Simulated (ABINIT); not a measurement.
# A GW run on BaTiO3 (P4mm) in ABINIT, with inputs changed

Aim: change inputs of a GW run on BaTiO3 (P4mm) and see what moves.

Method: PBE and many-body steps on it, plane waves, in ABINIT 10.8.3.

### Step 1. Set-up

It takes space group P4mm (No. 99, tetragonal). The conventional cell has a = 3.990 Å, b = 3.990 Å, c = 4.023 Å, α = 90.00°, β = 90.00°, γ = 90.00°. Ba has 12 O at 2.80 to 2.87 Å nearest. Nearest to Ti lie 6 O at 1.84 to 2.18 Å. Nearest to O lie 2 Ti at 1.84 to 2.18 Å and 4 Ba at 2.82 Å. O has 2 Ti at 2.00 Å and 4 Ba at 2.80 to 2.87 Å nearest. Farther neighbours and most contacts between anions are not listed.

The cell and positions come from the Crystallography Open Database and are kept as given unless a step says otherwise. Spin-orbit coupling is left out unless a step names it.

### Step 2. Screening, 4×4×4 mesh, 80 bands, screening to 108.8 eV

This step: ABINIT 10.8.3; RPA screening on PBE, plane waves, norm-conserving pseudopotentials.

The RPA dielectric matrix is built and inverted for each q.

The input, run.abi:

```
acell 3*1.0 Angstrom
rprim 
  3.990480000000 0.000000000000 0.000000000000
  0.000000000000 3.990480000000 0.000000000000
  0.000000000000 0.000000000000 4.023030000000
ntypat 3
znucl 56 22 8
natom 5
typat 1 2 3 3 3
xred 
  0.000000000000 0.000000000000 0.000000000000
  0.500000000000 0.500000000000 0.522000000000
  0.500000000000 0.500000000000 0.979000000000
  0.500000000000 0.000000000000 0.488000000000
  0.000000000000 0.500000000000 0.488000000000
pp_dirpath "pseudos"
pseudos "Ba.upf, Ti.upf, O.upf"
ecut 38
ngkpt 4 4 4
nshiftk 1
shiftk 0 0 0
kptopt 1
chksymbreak 0
istwfk *1
occopt 1
irdwfk 1
optdriver 3
nband 80
ecuteps 4
inclvkb 2
awtr 1
symchi 1
indata_prefix "in"
outdata_prefix "out"
tmpdata_prefix "tmp"
```

The run is started by

```console
> OMP_NUM_THREADS=1 mpirun -n 4 abinit run.abi > log
```

The program printed:

```text
.Version 10.8.3 of ABINIT. v10.8.2 released Aug 2026.

 Symmetries : space group P4 m m (# 99); Bravais tP (primitive tetrag.)
[... echo of the input left out ...]
== DATASET  1 ==================================================================
-   mpi_nproc: 4, omp_nthreads: 1 (-1 if OMP is not activated)

--- !DatasetInfo
iteration_state: {dtset: 1, }
dimensions: {natom: 5, nkpt: 18, mband: 80, nsppol: 1, nspinor: 1, nspden: 1, mpw: 4868, }
cutoff_energies: {ecut:  38.0, pawecutdg:  -1.0, }
electrons: {nelect:   4.00000000E+01, charge:   0.00000000E+00, occopt:   1.00000000E+00, tsmear:   1.00000000E-02, }

 SCREENING: Calculation of the susceptibility and dielectric matrices

 Based on a program developped by R.W. Godby, V. Olevano, G. Onida, and L. Reining.
 Incorporated in ABINIT by V. Olevano, G.-M. Rignanese, and M. Torrent.
.Using double precision arithmetic ; gwpc =  8

[... cell and pseudopotentials left out ...]
--------------------------------------------------------------------------------

 ==== K-mesh for the wavefunctions ====
 Number of points in the irreducible wedge :    18
[... list of points left out ...]
 Together with  8 symmetry operations and time-reversal symmetry
 yields    64 points in the full Brillouin Zone.

 ==== Q-mesh for the screening function ====
 Number of points in the irreducible wedge :    18
[... list of points left out ...]
 Together with  8 symmetry operations and time-reversal symmetry
 yields    64 points in the full Brillouin Zone.

 setmesh: FFT mesh size selected  =    27x   27x   27
          total number of points  =        19683

 vcoul_init : cutoff-mode = AUXILIARY_FUNCTION
 q-points for optical limit:   1
     1)      0.000010    0.000020    0.000030

- screening: taking advantage of time-reversal symmetry
- Maximum band index for partially occupied states nbvw = 20
- Remaining bands to be divided among processors   nbcw = 60
- Number of bands treated by each node ~15

 Number of electrons calculated from density =   40.0000; Expected =   40.0000
 average of density, n =  0.092525
 r_s =    1.3716
 omega_plasma =   29.3417 [eV]

 calculating chi0 at frequencies [eV] :
  1    0.000000E+00    0.000000E+00
  2    0.000000E+00    2.934172E+01

--------------------------------------------------------------------------------
  q-point number  1        q = ( 0.000000, 0.000000, 0.000000) [r.l.u.]
--------------------------------------------------------------------------------
[... chi0 elements left out ...]
 For q-point:  0.000010 0.000020 0.000030
  dielectric constant =   5.8021
  dielectric constant without local fields =   6.4139

  Average fulfillment of the sum rule on Im[epsilon] for q-point    1 :     52.04  [%]
[... wings left out ...]
  q-point number  2        q = ( 0.250000, 0.000000, 0.000000) [r.l.u.]
--------------------------------------------------------------------------------
[... chi0 elements left out ...]
  Average fulfillment of the sum rule on Im[epsilon] for q-point    2 :     68.00  [%]

 [... 16 further q-points ...]
```

Wall time 93 s (4 MPI ranks of Arm Neoverse V1, shared host); peak memory 1.3 GiB; 6.2 min of CPU time.

This step gave:

```
ε∞ with local fields, on this mesh, along the program's q direction : 5.802
the same without local fields                                       : 6.414
plasma frequency                                                    : 29.34 eV
plane waves in the screening matrix                                 : 171
```

Local fields lower ε∞ by 10 %. On a Γ-centred mesh this coarse the value itself is usually too large, while a short band sum pulls it down.

### Step 3. Base

The self-energy is evaluated for the states that the input lists, and the levels follow from it, in one-shot runs by the linearised quasiparticle equation.

This step: G0W0 on PBE, plane waves, norm-conserving pseudopotentials.

run.abi: that of step 2 with these lines changed.

```diff
@@ -26,8 +26,17 @@
 irdwfk 1
-optdriver 3
+optdriver 4
 nband 80
+gwcalctyp 0
+ecutsigx 38
+symsigma 1
+nkptgw 2
+kptgw 
+  0.5000000000 0.5000000000 0.5000000000
+  0.0000000000 0.0000000000 0.0000000000
+bdgw 
+  18 23
+  19 23
 ecuteps 4
-inclvkb 2
-awtr 1
-symchi 1
+irdscr 1
+ppmodel 1
 indata_prefix "in"
```

The program printed:

```text
.Version 10.8.3 of ABINIT. v10.8.2 released Aug 2026.

 Symmetries : space group P4 m m (# 99); Bravais tP (primitive tetrag.)
[... echo of the input left out ...]
== DATASET  1 ==================================================================
-   mpi_nproc: 4, omp_nthreads: 1 (-1 if OMP is not activated)

--- !DatasetInfo
iteration_state: {dtset: 1, }
dimensions: {natom: 5, nkpt: 18, mband: 80, nsppol: 1, nspinor: 1, nspden: 1, mpw: 4868, }
cutoff_energies: {ecut:  38.0, pawecutdg:  -1.0, }
electrons: {nelect:   4.00000000E+01, charge:   0.00000000E+00, occopt:   1.00000000E+00, tsmear:   1.00000000E-02, }

 SIGMA: Calculation of the GW corrections

 Based on a program developped by R.W. Godby, V. Olevano, G. Onida, and L. Reining.
 Incorporated in ABINIT by V. Olevano, G.-M. Rignanese, and M. Torrent.
.Using double precision arithmetic ; gwpc =  8

[... cell and pseudopotentials left out ...]
--------------------------------------------------------------------------------

 ==== K-mesh for the wavefunctions ====
 Number of points in the irreducible wedge :    18
[... list of points left out ...]
 Together with  8 symmetry operations and time-reversal symmetry
 yields    64 points in the full Brillouin Zone.

 ==== Q-mesh for screening function ====
 Number of points in the irreducible wedge :    18
[... list of points left out ...]
 Together with  8 symmetry operations and time-reversal symmetry
 yields    64 points in the full Brillouin Zone.

 vcoul_init : cutoff-mode = AUXILIARY_FUNCTION
 q-points for optical limit:   1
     1)      0.000010    0.000020    0.000030
 setmesh: FFT mesh size selected  =    45x   45x   45
          total number of points  =        91125

 Number of electrons calculated from density =   40.0000; Expected =   40.0000
 average of density, n =  0.092525
 r_s =    1.3716
 omega_plasma =   29.3417 [eV]

 === KS Band Gaps ===
  >>>> For spin  1
   Minimum direct gap =   2.2217 [eV], located at k-point      :   0.0000  0.0000  0.0000
   Fundamental gap    =   1.8512 [eV], Top of valence bands at :   0.5000  0.5000  0.5000
                                       Bottom of conduction at :   0.0000  0.0000  0.0000
 SIGMA fundamental parameters:
 PLASMON POLE MODEL  1
 number of plane-waves for SigmaX                 4865
 number of plane-waves for SigmaC and W            171
 number of plane-waves for wavefunctions          4865
 number of bands                                    80
 number of independent spin polarizations            1
 number of spinorial components                      1
 number of k-points in IBZ                          18
 number of q-points in IBZ                          18
 number of symmetry operations                       8
 number of k-points in BZ                           64
 number of q-points in BZ                           64
 number of frequencies for dSigma/dE                 9
 frequency step for dSigma/dE [eV]                0.25
 number of omega for Sigma on real axis              0
 max omega for Sigma on real axis  [eV]           0.00
 zcut for avoiding poles [eV]                     0.10

 EPSILON^-1 parameters (SCR file):
 dimension of the eps^-1 matrix on file            171
 dimension of the eps^-1 matrix used               171
 number of plane-waves for wavefunctions          4865
 number of bands                                    80
 number of q-points in IBZ                          18
 number of frequencies                               2
 number of real frequencies                          1
 number of imag frequencies                          1

 matrix elements of self-energy operator (all in [eV])

 Perturbative Calculation

--- !SelfEnergy_ee
iteration_state: {dtset: 1, }
kpoint     : [   0.500,    0.500,    0.500, ]
spin       : 1
KS_gap     :    4.248
QP_gap     :    6.174
Delta_QP_KS:    1.926
data: !SigmaeeData |
     Band     E0 <VxcDFT>   SigX SigC(E0)      Z dSigC/dE  Sig(E)    E-E0       E
       18   6.542 -19.963 -24.993   5.215   0.767  -0.304 -19.821   0.142   6.684
       19   6.542 -19.963 -24.993   5.215   0.767  -0.304 -19.821   0.142   6.684
       20   6.718 -20.008 -25.051   5.269   0.766  -0.306 -19.835   0.173   6.890
       21  10.965 -21.853 -13.090  -5.950   0.746  -0.340 -19.754   2.099  13.064
       22  10.977 -21.854 -13.211  -5.798   0.749  -0.335 -19.723   2.131  13.108
       23  10.977 -21.854 -13.211  -5.798   0.749  -0.335 -19.723   2.131  13.108

--- !SelfEnergy_ee
iteration_state: {dtset: 1, }
kpoint     : [   0.000,    0.000,    0.000, ]
spin       : 1
KS_gap     :    2.222
QP_gap     :    3.811
Delta_QP_KS:    1.589
data: !SigmaeeData |
     Band     E0 <VxcDFT>   SigX SigC(E0)      Z dSigC/dE  Sig(E)    E-E0       E
       19   6.347 -20.006 -24.534   4.739   0.772  -0.296 -19.843   0.162   6.510
       20   6.347 -20.006 -24.534   4.739   0.772  -0.296 -19.843   0.162   6.510
       21   8.569 -18.775 -11.365  -5.173   0.783  -0.277 -17.023   1.752  10.321
       22   8.936 -19.060 -12.059  -4.737   0.782  -0.279 -17.290   1.770  10.707
       23   8.936 -19.060 -12.059  -4.737   0.782  -0.279 -17.290   1.770  10.707

== END DATASET(S) ==============================================================
================================================================================

 -outvars: echo values of variables after computation  --------
           etotal      0.0000000000E+00
            nband          80
             nkpt          18
          spgroup          99
 [... the other variables as echoed above ...]

 Calculation completed.
```

Run time: 12 s. Hardware: 4 MPI ranks; peak memory 1 GiB; 47 s of CPU time.

Numbers from this step:

```
G0W0 gap on the points computed              : 3.431 eV
starting gap on the mesh                     : 1.851 eV
k of the valence top                         : 0.5, 0.5, 0.5
k of the conduction bottom                   : 0, 0, 0
Z at the valence top                         : 0.766
Z at the conduction bottom                   : 0.783
least direct G0W0 gap on the computed points : 3.811 eV
```

The gap on the mesh goes from 1.85 eV to 3.43 eV, a correction of +1.58 eV.

### Step 4. Exchange cutoff

run.abi: that of step 3 with these lines changed.

```diff
@@ -29,3 +29,3 @@
 gwcalctyp 0
-ecutsigx 38
+ecutsigx 5.7
 symsigma 1
```

The program printed:

```text
.Version 10.8.3 of ABINIT. v10.8.2 released Aug 2026.

 Symmetries : space group P4 m m (# 99); Bravais tP (primitive tetrag.)
[... echo of the input left out ...]
== DATASET  1 ==================================================================
-   mpi_nproc: 4, omp_nthreads: 1 (-1 if OMP is not activated)

--- !DatasetInfo
iteration_state: {dtset: 1, }
dimensions: {natom: 5, nkpt: 18, mband: 80, nsppol: 1, nspinor: 1, nspden: 1, mpw: 4868, }
cutoff_energies: {ecut:  38.0, pawecutdg:  -1.0, }
electrons: {nelect:   4.00000000E+01, charge:   0.00000000E+00, occopt:   1.00000000E+00, tsmear:   1.00000000E-02, }

 SIGMA: Calculation of the GW corrections

 Based on a program developped by R.W. Godby, V. Olevano, G. Onida, and L. Reining.
 Incorporated in ABINIT by V. Olevano, G.-M. Rignanese, and M. Torrent.
.Using double precision arithmetic ; gwpc =  8

[... cell and pseudopotentials left out ...]
--------------------------------------------------------------------------------

 ==== K-mesh for the wavefunctions ====
 Number of points in the irreducible wedge :    18
[... list of points left out ...]
 Together with  8 symmetry operations and time-reversal symmetry
 yields    64 points in the full Brillouin Zone.

 ==== Q-mesh for screening function ====
 Number of points in the irreducible wedge :    18
[... list of points left out ...]
 Together with  8 symmetry operations and time-reversal symmetry
 yields    64 points in the full Brillouin Zone.

 vcoul_init : cutoff-mode = AUXILIARY_FUNCTION
 q-points for optical limit:   1
     1)      0.000010    0.000020    0.000030
 setmesh: FFT mesh size selected  =    30x   30x   30
          total number of points  =        27000

 Number of electrons calculated from density =   40.0000; Expected =   40.0000
[...]
number of omega for Sigma on real axis              0
 max omega for Sigma on real axis  [eV]           0.00
 zcut for avoiding poles [eV]                     0.10

 EPSILON^-1 parameters (SCR file):
 dimension of the eps^-1 matrix on file            171
 dimension of the eps^-1 matrix used               171
 number of plane-waves for wavefunctions          4865
 number of bands                                    80
 number of q-points in IBZ                          18
 number of frequencies                               2
 number of real frequencies                          1
 number of imag frequencies                          1

 matrix elements of self-energy operator (all in [eV])

 Perturbative Calculation

--- !SelfEnergy_ee
iteration_state: {dtset: 1, }
kpoint     : [   0.500,    0.500,    0.500, ]
spin       : 1
KS_gap     :    4.248
QP_gap     :    7.138
Delta_QP_KS:    2.890
data: !SigmaeeData |
     Band     E0 <VxcDFT>   SigX SigC(E0)      Z dSigC/dE  Sig(E)    E-E0       E
       18   6.542 -19.963 -23.506   5.215   0.767  -0.304 -18.681   1.282   7.824
       19   6.542 -19.963 -23.506   5.215   0.767  -0.304 -18.681   1.282   7.824
       20   6.718 -20.008 -23.560   5.269   0.766  -0.306 -18.693   1.315   8.033
[...]
--- !SelfEnergy_ee
iteration_state: {dtset: 1, }
kpoint     : [   0.000,    0.000,    0.000, ]
spin       : 1
KS_gap     :    2.222
QP_gap     :    4.373
Delta_QP_KS:    2.151
data: !SigmaeeData |
     Band     E0 <VxcDFT>   SigX SigC(E0)      Z dSigC/dE  Sig(E)    E-E0       E
[...]
22   8.936 -19.060  -9.880  -4.737   0.782  -0.279 -15.587   3.473  12.410
       23   8.936 -19.060  -9.880  -4.737   0.782  -0.279 -15.587   3.473  12.410

== END DATASET(S) ==============================================================
================================================================================

 -outvars: echo values of variables after computation  --------
           etotal      0.0000000000E+00
            nband          80
             nkpt          18
          spgroup          99
 [... the other variables as echoed above ...]

 Calculation completed.
```

It took 10 s on 4 MPI ranks; peak memory 0.99 GiB; 41 s of CPU time.

Numbers from this step:

| Quantity | Value |
| --- | --- |
| G0W0 gap on the points computed | 4.006 eV |
| starting gap on the mesh | 1.851 eV |
| k of the valence top | 0.5, 0.5, 0.5 |
| k of the conduction bottom | 0, 0, 0 |
| Z at the valence top | 0.766 |
| Z at the conduction bottom | 0.783 |
| least direct G0W0 gap on the computed points | 4.372 eV |

### Step 5. Smaller part of the screening matrix

run.abi: that of step 4 with these lines changed.

```diff
@@ -29,3 +29,3 @@
 gwcalctyp 0
-ecutsigx 5.7
+ecutsigx 38
 symsigma 1
@@ -38,3 +38,3 @@
   19 23
-ecuteps 4
+ecuteps 1
 irdscr 1
```

The program printed:

```text
.Version 10.8.3 of ABINIT. v10.8.2 released Aug 2026.

 Symmetries : space group P4 m m (# 99); Bravais tP (primitive tetrag.)
[... echo of the input left out ...]
== DATASET  1 ==================================================================
-   mpi_nproc: 4, omp_nthreads: 1 (-1 if OMP is not activated)

--- !DatasetInfo
iteration_state: {dtset: 1, }
dimensions: {natom: 5, nkpt: 18, mband: 80, nsppol: 1, nspinor: 1, nspden: 1, mpw: 4868, }
cutoff_energies: {ecut:  38.0, pawecutdg:  -1.0, }
electrons: {nelect:   4.00000000E+01, charge:   0.00000000E+00, occopt:   1.00000000E+00, tsmear:   1.00000000E-02, }

 SIGMA: Calculation of the GW corrections

 Based on a program developped by R.W. Godby, V. Olevano, G. Onida, and L. Reining.
 Incorporated in ABINIT by V. Olevano, G.-M. Rignanese, and M. Torrent.
.Using double precision arithmetic ; gwpc =  8

[... cell and pseudopotentials left out ...]
--------------------------------------------------------------------------------

 ==== K-mesh for the wavefunctions ====
 Number of points in the irreducible wedge :    18
[... list of points left out ...]
 Together with  8 symmetry operations and time-reversal symmetry
 yields    64 points in the full Brillouin Zone.

 ==== Q-mesh for screening function ====
 Number of points in the irreducible wedge :    18
[... list of points left out ...]
 Together with  8 symmetry operations and time-reversal symmetry
 yields    64 points in the full Brillouin Zone.

 vcoul_init : cutoff-mode = AUXILIARY_FUNCTION
 q-points for optical limit:   1
     1)      0.000010    0.000020    0.000030
 setmesh: FFT mesh size selected  =    45x   45x   45
          total number of points  =        91125

 Number of electrons calculated from density =   40.0000; Expected =   40.0000
[...]
number of omega for Sigma on real axis              0
 max omega for Sigma on real axis  [eV]           0.00
 zcut for avoiding poles [eV]                     0.10

 EPSILON^-1 parameters (SCR file):
 dimension of the eps^-1 matrix on file            171
 dimension of the eps^-1 matrix used                19
 number of plane-waves for wavefunctions          4865
 number of bands                                    80
 number of q-points in IBZ                          18
 number of frequencies                               2
 number of real frequencies                          1
 number of imag frequencies                          1

 matrix elements of self-energy operator (all in [eV])

 Perturbative Calculation

--- !SelfEnergy_ee
iteration_state: {dtset: 1, }
kpoint     : [   0.500,    0.500,    0.500, ]
spin       : 1
KS_gap     :    4.248
QP_gap     :    7.830
Delta_QP_KS:    3.582
data: !SigmaeeData |
     Band     E0 <VxcDFT>   SigX SigC(E0)      Z dSigC/dE  Sig(E)    E-E0       E
       18   6.542 -19.963 -24.993   4.101   0.822  -0.217 -20.727  -0.764   5.778
       19   6.542 -19.963 -24.993   4.101   0.822  -0.217 -20.727  -0.764   5.778
       20   6.718 -20.008 -25.051   4.128   0.822  -0.217 -20.759  -0.752   5.966
[...]
--- !SelfEnergy_ee
iteration_state: {dtset: 1, }
kpoint     : [   0.000,    0.000,    0.000, ]
spin       : 1
KS_gap     :    2.222
QP_gap     :    5.250
Delta_QP_KS:    3.028
data: !SigmaeeData |
     Band     E0 <VxcDFT>   SigX SigC(E0)      Z dSigC/dE  Sig(E)    E-E0       E
[...]
22   8.936 -19.060 -12.059  -4.194   0.816  -0.226 -16.770   2.290  11.227
       23   8.936 -19.060 -12.059  -4.194   0.816  -0.226 -16.770   2.290  11.227

== END DATASET(S) ==============================================================
================================================================================

 -outvars: echo values of variables after computation  --------
           etotal      0.0000000000E+00
            nband          80
             nkpt          18
          spgroup          99
 [... the other variables as echoed above ...]

 Calculation completed.
```

Run time: 5.9 s. Hardware: 4 MPI ranks; peak memory 0.28 GiB.

This step gave:

```
G0W0 gap on the points computed              : 5.042 eV
starting gap on the mesh                     : 1.851 eV
k of the valence top                         : 0.5, 0.5, 0.5
k of the conduction bottom                   : 0, 0, 0
Z at the valence top                         : 0.822
Z at the conduction bottom                   : 0.815
least direct G0W0 gap on the computed points : 5.250 eV
```

[end of part 1 of 2]

[Paths, hosts, dates, memory and timing lines, banners, echoed tables and standing remarks are left out of the program output.]

[Logs are printed without paths, hosts, clocks, repeated set-up lines and the standing remarks that a program may print on its own settings, such as how far it seeks lower states.]

[Runs of the session that timed out or met a known fault of the program may be left out.]

[Hosts, paths, dates, database ids (printed as entryN), source tags and the programs' standing remarks are cut or masked in the printed files.]

[G0W0 gaps are taken among the corrected bands and points alone; a level outside them can change the order at an edge.]

[Where the unnamed code stands beside ABINIT at settings called matched, ABINIT's density can come from a denser mesh and the files from another edition; pairs whose starting gaps differed by over 0.03 eV were left out, so agreement reads better than it is.]
